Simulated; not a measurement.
**NaFeO2: parallel and opposed starts**

Does NaFeO2 prefer parallel or opposed moments?

Method: LDA with U = 4.5 eV on Fe d; plane-wave spin-polarised DFT, collinear, default PAW files, self-consistent single point.

Report form: the programs' logs are mostly left out.

In doubt: warnings of the run leave room for a lower electronic state (step 2), so energies may not be the lowest and differences between runs may mislead; couplings from runs with rigid moments are approximate, which bears on exchange couplings and what follows from them.

**1. The structure**

Symmetry: P6_3/mmc, No. 194, hexagonal system. The conventional cell has a = 2.958 Å, b = 2.958 Å, c = 10.683 Å, α = 90.00°, β = 90.00°, γ = 120.00°. Nearest to Na lie 6 O at 2.37 Å. Nearest to Fe lie 6 O at 1.99 Å. Nearest to O lie 3 Fe at 1.99 Å and 3 Na at 2.37 Å. Farther neighbours and most contacts between anions are not listed.

**2. Order 1, typed as ferro ++**

The first start has every moment pointing the same way.

input.yaml reads:

```yaml
crystal:
  lattice:
    - [2.957779732, 0.0, 0.0]
    - [-1.478889866, 2.5615123868, 0.0]
    - [0.0, 0.0, 10.68272]
  atoms:
    - { symbol: Na, position: [0.33333333, 0.66666667, 0.75] }
    - { symbol: Na, position: [0.66666667, 0.33333333, 0.25] }
    - { symbol: Fe, position: [0.0, 0.0, 0.0], spin: 4.0 }
    - { symbol: Fe, position: [0.0, 0.0, 0.5], spin: 4.0 }
    - { symbol: O, position: [0.66666667, 0.33333333, 0.904001] }
    - { symbol: O, position: [0.33333333, 0.66666667, 0.095999] }
    - { symbol: O, position: [0.33333333, 0.66666667, 0.404001] }
    - { symbol: O, position: [0.66666667, 0.33333333, 0.595999] }
magnetization:
  spin_polarized: true
kpoints:
  mp_grid: { grid: [12, 12, 4] }
hamiltonian:
  xc: lda
  hubbard:
    sites: [{ species: Fe, l: d, u_eff: 4.5 }]
    projectors: ortho-atomic
scf:
  occupations: { method: fermi_dirac, width: 0.1 }
checkpoint:
  write: ground.run
  compress: false
  write_wavefunctions: false
  write_every: 100000
```

Command:

```console
$ dft run input.yaml --threads 4 --pin off --max-ram 8192MiB --backend cpu --events-out ev --progress --plain --runs-dir out
```

The job ended after 12 s (4 threads of Arm Neoverse V1, shared host; peak memory 0.68 GiB).

Site moment by atom:

| atom | site moment (μB) |
| --- | --- |
| Na1 | 0.01 |
| Na2 | 0.01 |
| Fe3 | 3.88 |
| Fe4 | 3.88 |
| O5 | 0.33 |
| O6 | 0.33 |
| O7 | 0.33 |
| O8 | 0.33 |

The run ends ferromagnetic, with moments up to 3.88 μB.

**3. Start 2: antiferro q=(0,1/2,0) +−−+**

Wavevectors q are in fractions of the reciprocal vectors of the first cell as typed.

Now an order with opposed moments, at the same cutoff and smearing.

The shells start from the occupation matrices of the lowest run so far, in the hope that the orders share one orbital state.

The cell is doubled to 16 atoms to hold this order.

input.yaml reads:

```yaml
crystal:
  lattice:
    - [2.957779732, 0.0, 0.0]
    - [-2.957779732, 5.1230247736, 0.0]
    - [0.0, 0.0, 10.68272]
  atoms:
    - { symbol: Na, position: [0.33333333, 0.333333335, 0.75] }
    - { symbol: Na, position: [0.33333333, 0.833333335, 0.75] }
    - { symbol: Na, position: [0.66666667, 0.166666665, 0.25] }
    - { symbol: Na, position: [0.66666667, 0.666666665, 0.25] }
    - { symbol: Fe, position: [0.0, 0.0, 0.0], spin: 4.0 }
    - { symbol: Fe, position: [0.0, 0.5, 0.0], spin: -4.0 }
    - { symbol: Fe, position: [0.0, 0.0, 0.5], spin: -4.0 }
    - { symbol: Fe, position: [0.0, 0.5, 0.5], spin: 4.0 }
    - { symbol: O, position: [0.66666667, 0.166666665, 0.904001] }
    - { symbol: O, position: [0.66666667, 0.666666665, 0.904001] }
    - { symbol: O, position: [0.33333333, 0.333333335, 0.095999] }
    - { symbol: O, position: [0.33333333, 0.833333335, 0.095999] }
    - { symbol: O, position: [0.33333333, 0.333333335, 0.404001] }
    - { symbol: O, position: [0.33333333, 0.833333335, 0.404001] }
    - { symbol: O, position: [0.66666667, 0.166666665, 0.595999] }
    - { symbol: O, position: [0.66666667, 0.666666665, 0.595999] }
magnetization:
  spin_polarized: true
kpoints:
  mp_grid: { grid: [12, 6, 4] }
hamiltonian:
  xc: lda
  hubbard:
    occupation_matrices:
      a2_more:
        matrix:
          - [0.998, 0.0, 0.0, 0.0, 0.0]
          - [0.0, 0.9967, 0.0, 0.0, -0.0011]
          - [0.0, 0.0, 0.9967, -0.0011, 0.0]
          - [0.0, 0.0, -0.0011, 0.9971, 0.0]
          - [0.0, -0.0011, 0.0, 0.0, 0.9971]
      a2_less:
        matrix:
          - [0.096, 0.0, 0.0, 0.0, 0.0]
          - [0.0, 0.2418, 0.0, 0.0, 0.115]
          - [0.0, 0.0, 0.2418, 0.115, 0.0]
          - [0.0, 0.0, 0.115, 0.1917, 0.0]
          - [0.0, 0.115, 0.0, 0.0, 0.1917]
      a3_more:
        matrix:
          - [0.998, 0.0, 0.0, 0.0, 0.0]
          - [0.0, 0.9967, 0.0, 0.0, 0.0011]
          - [0.0, 0.0, 0.9967, 0.0011, 0.0]
          - [0.0, 0.0, 0.0011, 0.9971, 0.0]
          - [0.0, 0.0011, 0.0, 0.0, 0.9971]
      a3_less:
        matrix:
          - [0.096, 0.0, 0.0, 0.0, 0.0]
          - [0.0, 0.2418, 0.0, 0.0, -0.115]
          - [0.0, 0.0, 0.2418, -0.115, 0.0]
          - [0.0, 0.0, -0.115, 0.1917, 0.0]
          - [0.0, -0.115, 0.0, 0.0, 0.1917]
    sites:
      - { site: 4, l: d, u_eff: 4.5, starting_ns: [{ spin: up, occupation_matrix: a2_more }, { spin: down, occupation_matrix: a2_less }] }
      - { site: 5, l: d, u_eff: 4.5, starting_ns: [{ spin: up, occupation_matrix: a2_less }, { spin: down, occupation_matrix: a2_more }] }
      - { site: 6, l: d, u_eff: 4.5, starting_ns: [{ spin: up, occupation_matrix: a3_less }, { spin: down, occupation_matrix: a3_more }] }
      - { site: 7, l: d, u_eff: 4.5, starting_ns: [{ spin: up, occupation_matrix: a3_more }, { spin: down, occupation_matrix: a3_less }] }
    projectors: ortho-atomic
scf:
  occupations: { method: fermi_dirac, width: 0.1 }
  lower_state_search: "off"
checkpoint:
  write: ground.run
  compress: false
  write_wavefunctions: false
  write_every: 100000
```

Run time: 37 s. Hardware: 4 threads; peak memory 1.9 GiB.

Site moment by atom:

| atom | site moment (μB) |
| --- | --- |
| Na1 | 0.00 |
| Na2 | 0.00 |
| Na3 | 0.00 |
| Na4 | 0.00 |
| Fe5 | 3.84 |
| Fe6 | -3.84 |
| Fe7 | -3.84 |
| Fe8 | 3.84 |
| O9 | 0.10 |
| O10 | -0.10 |
| O11 | -0.10 |
| O12 | 0.10 |
| O13 | 0.10 |
| O14 | -0.10 |
| O15 | -0.10 |
| O16 | 0.10 |

The run ends antiferromagnetic, with moments up to 3.84 μB, 11.1 meV an atom below the first run in free energy.

**4. Run 3 (antiferro +−)**

The density is converged from the given moments; the state reached depends on that start.

To compare like with like, the orbital state of the lowest run so far is carried over.

input.yaml reads:

```yaml
crystal:
  lattice:
    - [2.957779732, 0.0, 0.0]
    - [-1.478889866, 2.5615123868, 0.0]
    - [0.0, 0.0, 10.68272]
  atoms:
    - { symbol: Na, position: [0.33333333, 0.66666667, 0.75] }
    - { symbol: Na, position: [0.66666667, 0.33333333, 0.25] }
    - { symbol: Fe, position: [0.0, 0.0, 0.0], spin: 4.0 }
    - { symbol: Fe, position: [0.0, 0.0, 0.5], spin: -4.0 }
    - { symbol: O, position: [0.66666667, 0.33333333, 0.904001] }
    - { symbol: O, position: [0.33333333, 0.66666667, 0.095999] }
    - { symbol: O, position: [0.33333333, 0.66666667, 0.404001] }
    - { symbol: O, position: [0.66666667, 0.33333333, 0.595999] }
magnetization:
  spin_polarized: true
kpoints:
  mp_grid: { grid: [12, 12, 4] }
hamiltonian:
  xc: lda
  hubbard:
    occupation_matrices:
      a2_more:
        matrix:
          - [0.9978, 0.0, 0.0005, 0.0003, 0.0]
          - [0.0, 0.992, 0.0, 0.0, -0.0027]
          - [0.0005, 0.0, 0.9948, -0.0019, 0.0]
          - [0.0003, 0.0, -0.0019, 0.9969, 0.0]
          - [0.0, -0.0027, 0.0, 0.0, 0.9968]
      a2_less:
        matrix:
          - [0.1138, 0.0, -0.0065, 0.0069, 0.0]
          - [0.0, 0.2591, 0.0, 0.0, 0.1028]
          - [-0.0065, 0.0, 0.2345, 0.1055, 0.0]
          - [0.0069, 0.0, 0.1055, 0.1857, 0.0]
          - [0.0, 0.1028, 0.0, 0.0, 0.199]
      a3_more:
        matrix:
          - [0.9978, 0.0, -0.0005, 0.0003, 0.0]
          - [0.0, 0.992, 0.0, 0.0, 0.0027]
          - [-0.0005, 0.0, 0.9948, 0.0019, 0.0]
          - [0.0003, 0.0, 0.0019, 0.9969, 0.0]
          - [0.0, 0.0027, 0.0, 0.0, 0.9968]
      a3_less:
        matrix:
          - [0.1138, 0.0, 0.0065, 0.0069, 0.0]
          - [0.0, 0.2591, 0.0, 0.0, -0.1028]
          - [0.0065, 0.0, 0.2345, -0.1055, 0.0]
          - [0.0069, 0.0, -0.1055, 0.1857, 0.0]
          - [0.0, -0.1028, 0.0, 0.0, 0.199]
    sites:
      - { site: 2, l: d, u_eff: 4.5, starting_ns: [{ spin: up, occupation_matrix: a2_more }, { spin: down, occupation_matrix: a2_less }] }
      - { site: 3, l: d, u_eff: 4.5, starting_ns: [{ spin: up, occupation_matrix: a3_less }, { spin: down, occupation_matrix: a3_more }] }
    projectors: ortho-atomic
scf:
  occupations: { method: fermi_dirac, width: 0.1 }
  lower_state_search: "off"
checkpoint:
  write: ground.run
  compress: false
  write_wavefunctions: false
  write_every: 100000
```

Elapsed: 36 s, on 4 threads; peak memory 1.3 GiB.

Site moment by atom:

| atom | site moment (μB) |
| --- | --- |
| Na1 | 0.00 |
| Na2 | 0.00 |
| Fe3 | 3.88 |
| Fe4 | -3.88 |
| O5 | 0.32 |
| O6 | 0.32 |
| O7 | -0.32 |
| O8 | -0.32 |

The run ends antiferromagnetic, with moments up to 3.88 μB, 0.853 meV an atom below the first run in free energy.

**5. Order 4, typed as antiferro q=(0,0,1/2) +−+−**

The shells start from the occupation matrices of the lowest run so far, in the hope that the orders share one orbital state.

The cell is doubled to 16 atoms to hold this order.

input.yaml reads:

```yaml
crystal:
  lattice:
    - [2.957779732, 0.0, 0.0]
    - [-1.478889866, 2.5615123868, 0.0]
    - [0.0, 0.0, 21.36544]
  atoms:
    - { symbol: Na, position: [0.33333333, 0.66666667, 0.375] }
    - { symbol: Na, position: [0.33333333, 0.66666667, 0.875] }
    - { symbol: Na, position: [0.66666667, 0.33333333, 0.125] }
    - { symbol: Na, position: [0.66666667, 0.33333333, 0.625] }
    - { symbol: Fe, position: [0.0, 0.0, 0.0], spin: 4.0 }
    - { symbol: Fe, position: [0.0, 0.0, 0.5], spin: -4.0 }
    - { symbol: Fe, position: [0.0, 0.0, 0.25], spin: 4.0 }
    - { symbol: Fe, position: [0.0, 0.0, 0.75], spin: -4.0 }
    - { symbol: O, position: [0.66666667, 0.33333333, 0.4520005] }
    - { symbol: O, position: [0.66666667, 0.33333333, 0.9520005] }
    - { symbol: O, position: [0.33333333, 0.66666667, 0.0479995] }
    - { symbol: O, position: [0.33333333, 0.66666667, 0.5479995] }
    - { symbol: O, position: [0.33333333, 0.66666667, 0.2020005] }
    - { symbol: O, position: [0.33333333, 0.66666667, 0.7020005] }
    - { symbol: O, position: [0.66666667, 0.33333333, 0.2979995] }
    - { symbol: O, position: [0.66666667, 0.33333333, 0.7979995] }
magnetization:
  spin_polarized: true
kpoints:
  mp_grid: { grid: [12, 12, 2] }
hamiltonian:
  xc: lda
  hubbard:
    occupation_matrices:
      a2_more:
        matrix:
          - [0.9978, 0.0, 0.0005, 0.0003, 0.0]
          - [0.0, 0.992, 0.0, 0.0, -0.0027]
          - [0.0005, 0.0, 0.9948, -0.0019, 0.0]
          - [0.0003, 0.0, -0.0019, 0.9969, 0.0]
          - [0.0, -0.0027, 0.0, 0.0, 0.9968]
      a2_less:
        matrix:
          - [0.1138, 0.0, -0.0065, 0.0069, 0.0]
          - [0.0, 0.2591, 0.0, 0.0, 0.1028]
          - [-0.0065, 0.0, 0.2345, 0.1055, 0.0]
          - [0.0069, 0.0, 0.1055, 0.1857, 0.0]
          - [0.0, 0.1028, 0.0, 0.0, 0.199]
      a3_more:
        matrix:
          - [0.9978, 0.0, -0.0005, 0.0003, 0.0]
          - [0.0, 0.992, 0.0, 0.0, 0.0027]
          - [-0.0005, 0.0, 0.9948, 0.0019, 0.0]
          - [0.0003, 0.0, 0.0019, 0.9969, 0.0]
          - [0.0, 0.0027, 0.0, 0.0, 0.9968]
      a3_less:
        matrix:
          - [0.1138, 0.0, 0.0065, 0.0069, 0.0]
          - [0.0, 0.2591, 0.0, 0.0, -0.1028]
          - [0.0065, 0.0, 0.2345, -0.1055, 0.0]
          - [0.0069, 0.0, -0.1055, 0.1857, 0.0]
          - [0.0, -0.1028, 0.0, 0.0, 0.199]
    sites:
      - { site: 4, l: d, u_eff: 4.5, starting_ns: [{ spin: up, occupation_matrix: a2_more }, { spin: down, occupation_matrix: a2_less }] }
      - { site: 5, l: d, u_eff: 4.5, starting_ns: [{ spin: up, occupation_matrix: a2_less }, { spin: down, occupation_matrix: a2_more }] }
      - { site: 6, l: d, u_eff: 4.5, starting_ns: [{ spin: up, occupation_matrix: a3_more }, { spin: down, occupation_matrix: a3_less }] }
      - { site: 7, l: d, u_eff: 4.5, starting_ns: [{ spin: up, occupation_matrix: a3_less }, { spin: down, occupation_matrix: a3_more }] }
    projectors: ortho-atomic
scf:
  occupations: { method: fermi_dirac, width: 0.1 }
  lower_state_search: "off"
checkpoint:
  write: ground.run
  compress: false
  write_wavefunctions: false
  write_every: 100000
```

Run time: 74 s. Hardware: 4 threads; peak memory 2 GiB; 4.8 min of CPU time.

The run ends antiferromagnetic, with moments up to 3.88 μB, 0.427 meV an atom below the first run in free energy.

**6. Run 5 (antiferro q=(0,1/2,1/2) +−+−)**

The shells start from the occupation matrices of the lowest run so far, in the hope that the orders share one orbital state.

This order needs a doubled cell of 16 atoms.

This run holds the same structure in another cell (b 2.958 → 5.916 Å, c 21.365 → 11.085 Å, α 90.0 → 74.5°, β 90.0 → 97.7°).

input.yaml, the sections that differ from step 5:

```yaml
crystal:
  lattice:
    - [2.957779732, 0.0, 0.0]
    - [-2.957779732, 5.1230247736, 0.0]
    - [-1.478889866, 2.5615123868, 10.68272]
  atoms:
    - { symbol: Na, position: [0.33333333, 0.958333335, 0.75] }
    - { symbol: Na, position: [0.33333333, 0.458333335, 0.75] }
    - { symbol: Na, position: [0.66666667, 0.041666665, 0.25] }
    - { symbol: Na, position: [0.66666667, 0.541666665, 0.25] }
    - { symbol: Fe, position: [0.0, 0.0, 0.0], spin: 4.0 }
    - { symbol: Fe, position: [0.0, 0.5, 0.0], spin: -4.0 }
    - { symbol: Fe, position: [0.0, 0.75, 0.5], spin: 4.0 }
    - { symbol: Fe, position: [0.0, 0.25, 0.5], spin: -4.0 }
    - { symbol: O, position: [0.66666667, 0.714666165, 0.904001] }
    - { symbol: O, position: [0.66666667, 0.214666165, 0.904001] }
    - { symbol: O, position: [0.33333333, 0.285333835, 0.095999] }
    - { symbol: O, position: [0.33333333, 0.785333835, 0.095999] }
    - { symbol: O, position: [0.33333333, 0.131332835, 0.404001] }
    - { symbol: O, position: [0.33333333, 0.631332835, 0.404001] }
    - { symbol: O, position: [0.66666667, 0.868667165, 0.595999] }
    - { symbol: O, position: [0.66666667, 0.368667165, 0.595999] }
kpoints:
  mp_grid: { grid: [12, 12, 12] }
# magnetization, hamiltonian, scf, checkpoint: as in step 5
```

The job ended after 3.9 min (4 threads; peak memory 5.4 GiB).

The run ends antiferromagnetic, with moments up to 3.84 μB, 11.0 meV an atom below the first run in free energy.

**7. Order 6, typed as ferro ++**

An open shell under U can end in several orbital states, so this order is run again from the occupation matrices of the lowest run so far.

input.yaml reads:

```yaml
crystal:
  lattice:
    - [2.957779732, 0.0, 0.0]
    - [-1.478889866, 2.5615123868, 0.0]
    - [0.0, 0.0, 10.68272]
  atoms:
    - { symbol: Na, position: [0.33333333, 0.66666667, 0.75] }
    - { symbol: Na, position: [0.66666667, 0.33333333, 0.25] }
    - { symbol: Fe, position: [0.0, 0.0, 0.0], spin: 4.0 }
    - { symbol: Fe, position: [0.0, 0.0, 0.5], spin: 4.0 }
    - { symbol: O, position: [0.66666667, 0.33333333, 0.904001] }
    - { symbol: O, position: [0.33333333, 0.66666667, 0.095999] }
    - { symbol: O, position: [0.33333333, 0.66666667, 0.404001] }
    - { symbol: O, position: [0.66666667, 0.33333333, 0.595999] }
magnetization:
  spin_polarized: true
kpoints:
  mp_grid: { grid: [12, 12, 4] }
hamiltonian:
  xc: lda
  hubbard:
    occupation_matrices:
      a2_more:
        matrix:
          - [0.9978, 0.0, 0.0005, 0.0003, 0.0]
          - [0.0, 0.992, 0.0, 0.0, -0.0027]
          - [0.0005, 0.0, 0.9948, -0.0019, 0.0]
          - [0.0003, 0.0, -0.0019, 0.9969, 0.0]
          - [0.0, -0.0027, 0.0, 0.0, 0.9968]
      a2_less:
        matrix:
          - [0.1138, 0.0, -0.0065, 0.0069, 0.0]
          - [0.0, 0.2591, 0.0, 0.0, 0.1028]
          - [-0.0065, 0.0, 0.2345, 0.1055, 0.0]
          - [0.0069, 0.0, 0.1055, 0.1857, 0.0]
          - [0.0, 0.1028, 0.0, 0.0, 0.199]
      a3_more:
        matrix:
          - [0.9978, 0.0, -0.0005, 0.0003, 0.0]
          - [0.0, 0.992, 0.0, 0.0, 0.0027]
          - [-0.0005, 0.0, 0.9948, 0.0019, 0.0]
          - [0.0003, 0.0, 0.0019, 0.9969, 0.0]
          - [0.0, 0.0027, 0.0, 0.0, 0.9968]
      a3_less:
        matrix:
          - [0.1138, 0.0, 0.0065, 0.0069, 0.0]
          - [0.0, 0.2591, 0.0, 0.0, -0.1028]
          - [0.0065, 0.0, 0.2345, -0.1055, 0.0]
          - [0.0069, 0.0, -0.1055, 0.1857, 0.0]
          - [0.0, -0.1028, 0.0, 0.0, 0.199]
    sites:
      - { site: 2, l: d, u_eff: 4.5, starting_ns: [{ spin: up, occupation_matrix: a2_more }, { spin: down, occupation_matrix: a2_less }] }
      - { site: 3, l: d, u_eff: 4.5, starting_ns: [{ spin: up, occupation_matrix: a3_more }, { spin: down, occupation_matrix: a3_less }] }
    projectors: ortho-atomic
scf:
  occupations: { method: fermi_dirac, width: 0.1 }
  lower_state_search: "off"
checkpoint:
  write: ground.run
  compress: false
  write_wavefunctions: false
  write_every: 100000
```

The job ended after 30 s (4 threads; peak memory 1 GiB).

The run ends ferromagnetic, with moments up to 3.88 μB.

It ends on the same state as the earlier run of this order.

**8. The states side by side**

Lowest of the starts tried; no proof of the ground state. Ranking, by row:

| typed order | final state | order kept | energy over the lowest (meV an atom) | energy (meV a magnetic atom) | largest moment (μB) | net moment (μB a cell) | atoms |
| --- | --- | --- | --- | --- | --- | --- | --- |
| antiferro q=(0,1/2,0) +--+ | antiferromagnetic | yes | 0 | 0 | 3.839 | 0 | 16 |
| antiferro q=(0,1/2,1/2) +-+- | antiferromagnetic | yes | 0.146 | 0.585 | 3.839 | 0 | 16 |
| antiferro +- | antiferromagnetic | yes | 10.25 | 41.01 | 3.879 | 0 | 8 |
| antiferro q=(0,0,1/2) +-+- | antiferromagnetic | yes | 10.68 | 42.71 | 3.88 | 0 | 16 |
| ferro ++ | ferromagnetic | yes | 11.11 | 44.42 | 3.88 | 9.998 | 8 |

**9. Against a Heisenberg model**

Couplings from a run on the lowest state (rigid moments), for some of the shells:

| pair | distance (Å) | mean J (meV) | range within the shell (meV) |
| --- | --- | --- | --- |
| Fe–Fe | 2.96 | -13.2 | 1.4 |
| Fe–Fe | 5.12 | -0.643 | 0.078 |
| Fe–Fe | 5.34 | -0.508 | 0 |
| Fe–Fe | 5.92 | -1.23 | 0.040 |
| Fe–Fe | 6.11 | -0.115 | 0 |
| Fe–Fe | 7.40 | -0.00589 | 0 |
| Fe–Fe | 7.83 | 0.00997 | 0.0063 |
| Fe–Fe | 7.97 | -0.0143 | 0 |

With E = −Σ J e·e over ordered pairs, summed pair by pair out to 9.47 Å, the orders cost (meV a magnetic atom):

| typed order | self-consistent | from the couplings |
| --- | --- | --- |
| antiferro q=(0,1/2,0) +--+ | 0.0 | 0.0 |
| antiferro q=(0,1/2,1/2) +-+- | 0.6 | 0.7 |
| antiferro +- | 41.0 | 105.0 |
| antiferro q=(0,0,1/2) +-+- | 42.7 | 107.6 |
| ferro ++ | 44.4 | 110.3 |

**10. Outcome**

| Quantity | Value |
| --- | --- |
| lowest state found | antiferromagnetic (typed antiferro q=(0,1/2,0) +−−+) |
| largest site moment in that state | 3.84 μB |
| net moment a cell in that state | 0 μB |
| next state | antiferromagnetic, 0.585 meV a magnetic atom higher |

**Reading.** Of the runs that finished, the antiferromagnetic state from the start «antiferro q=(0,1/2,0) +−−+» lies lowest, with moments up to 3.84 μB, 0.59 meV a magnetic atom below the next, another antiferromagnetic state. The two lowest states lie so close that the mesh, the functional or spin–orbit coupling could swap them. The moments on Fe change by no more than 2 % between the orders, so they keep their size. A coupling run on the lowest state with moments reads a negative rotation (-86 meV a cell at q = (0.36, -0.43, 0.00) of its cell, a point of a coarse mesh), so another order, collinear or not, may lie lower; for orders in the ranking the self-consistent energies outweigh this reading. The couplings rank the orders as the self-consistent runs do, but miss their sizes by more than the largest.

What this leaves open: The k meshes of the cells are not all equivalent, which blurs small differences. Only the starts of this study were tried; further patterns, canted and longer-period orders are not in the ranking. The cell is a computed entry of a database, at its computed volume; whether it is the phase that this substance takes at low temperature was not checked, so the results belong to this structure alone. The program's own search for lower states was off in the run that this rests on.

[Logs and program files are shortened in this print: banners, set-up blocks, solver, clock and traceback lines can be left out without a mark of their own.]

[Logs are printed without paths, hosts, clocks, repeated set-up lines and the standing remarks that a program may print on its own settings, such as how far it seeks lower states.]

[Hosts, paths, dates, database ids (printed as entryN), source tags and the programs' standing remarks are cut or masked in the printed files.]

[Where a cell is said to come from a database of computed structures, the database is the Materials Project.]
